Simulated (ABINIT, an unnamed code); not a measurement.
An input for ABINIT 10.8.3 (AlHO2 (Pmn2_1)):

```
acell 3*1.0 Angstrom
rprim 
  2.832030000000 0.000000000000 0.000000000000
  0.000000000000 4.224170000000 0.000000000000
  0.000000000000 0.000000000000 4.712470000000
ntypat 3
znucl 13 1 8
natom 8
typat 1 1 2 2 3 3 3 3
xred 
  0.000000000000 0.725100000000 0.000000000000
  0.500000000000 0.274900000000 0.500000000000
  0.000000000000 0.800200000000 0.483400000000
  0.500000000000 0.199800000000 0.983400000000
  0.000000000000 0.501300000000 0.656000000000
  0.500000000000 0.498700000000 0.156000000000
  0.000000000000 0.000800000000 0.353000000000
  0.500000000000 0.999200000000 0.853000000000
pp_dirpath "pseudos"
pseudos "Al.upf, H.upf, O.upf"
ecut 36
iscf -2
irdden 1
kptopt 0
nkpt 52
kpt 
  0.00000000 0.00000000 0.00000000
  0.12500000 0.00000000 0.00000000
  0.25000000 0.00000000 0.00000000
  0.37500000 0.00000000 0.00000000
  0.50000000 0.00000000 0.00000000
  0.50000000 0.12500000 0.00000000
  0.50000000 0.25000000 0.00000000
  0.50000000 0.37500000 0.00000000
  0.50000000 0.50000000 0.00000000
  0.37500000 0.50000000 0.00000000
  0.25000000 0.50000000 0.00000000
  0.12500000 0.50000000 0.00000000
  0.00000000 0.50000000 0.00000000
  0.00000000 0.37500000 0.00000000
  0.00000000 0.25000000 0.00000000
  0.00000000 0.12500000 0.00000000
  0.00000000 0.00000000 0.00000000
  0.00000000 0.00000000 0.12500000
  0.00000000 0.00000000 0.25000000
  0.00000000 0.00000000 0.37500000
  0.00000000 0.00000000 0.50000000
  0.12500000 0.00000000 0.50000000
  0.25000000 0.00000000 0.50000000
  0.37500000 0.00000000 0.50000000
  0.50000000 0.00000000 0.50000000
  0.50000000 0.12500000 0.50000000
  0.50000000 0.25000000 0.50000000
  0.50000000 0.37500000 0.50000000
  0.50000000 0.50000000 0.50000000
  0.37500000 0.50000000 0.50000000
  0.25000000 0.50000000 0.50000000
  0.12500000 0.50000000 0.50000000
  0.00000000 0.50000000 0.50000000
  0.00000000 0.37500000 0.50000000
  0.00000000 0.25000000 0.50000000
  0.00000000 0.12500000 0.50000000
  0.00000000 0.00000000 0.50000000
  0.50000000 0.00000000 0.00000000
  0.50000000 0.00000000 0.12500000
  0.50000000 0.00000000 0.25000000
  0.50000000 0.00000000 0.37500000
  0.50000000 0.00000000 0.50000000
  0.00000000 0.50000000 0.00000000
  0.00000000 0.50000000 0.12500000
  0.00000000 0.50000000 0.25000000
  0.00000000 0.50000000 0.37500000
  0.00000000 0.50000000 0.50000000
  0.50000000 0.50000000 0.00000000
  0.50000000 0.50000000 0.12500000
  0.50000000 0.50000000 0.25000000
  0.50000000 0.50000000 0.37500000
  0.50000000 0.50000000 0.50000000
istwfk *1
nband 23
nbdbuf 2
tolwfr 1e-08
nstep 40
prtwf 0
prtvol 0
indata_prefix "in"
outdata_prefix "out"
tmpdata_prefix "tmp"
```

```sh
OMP_NUM_THREADS=1 mpirun -n 4 abinit run.abi > log
```

Estimate wall time and host memory on 4 MPI ranks of Arm Neoverse N1, shared host.

It took 48 s; on shared hardware allow 24 s to 95 s. Peak host memory was 0.34 GiB.

[Paths, hosts, dates, memory and timing lines, banners, echoed tables and standing remarks are left out of the program output.]

[Logs are printed without paths, hosts, clocks, repeated set-up lines and the standing remarks that a program may print on its own settings, such as how far it seeks lower states.]

[Runs of the session that timed out or met a known fault of the program may be left out.]

[Hosts, paths, dates, database ids (printed as entryN), source tags and the programs' standing remarks are cut or masked in the printed files.]

[G0W0 gaps are taken among the corrected bands and points alone; a level outside them can change the order at an edge.]

[Where the unnamed code stands beside ABINIT at settings called matched, ABINIT's density can come from a denser mesh and the files from another edition; pairs whose starting gaps differed by over 0.03 eV were left out, so agreement reads better than it is.]
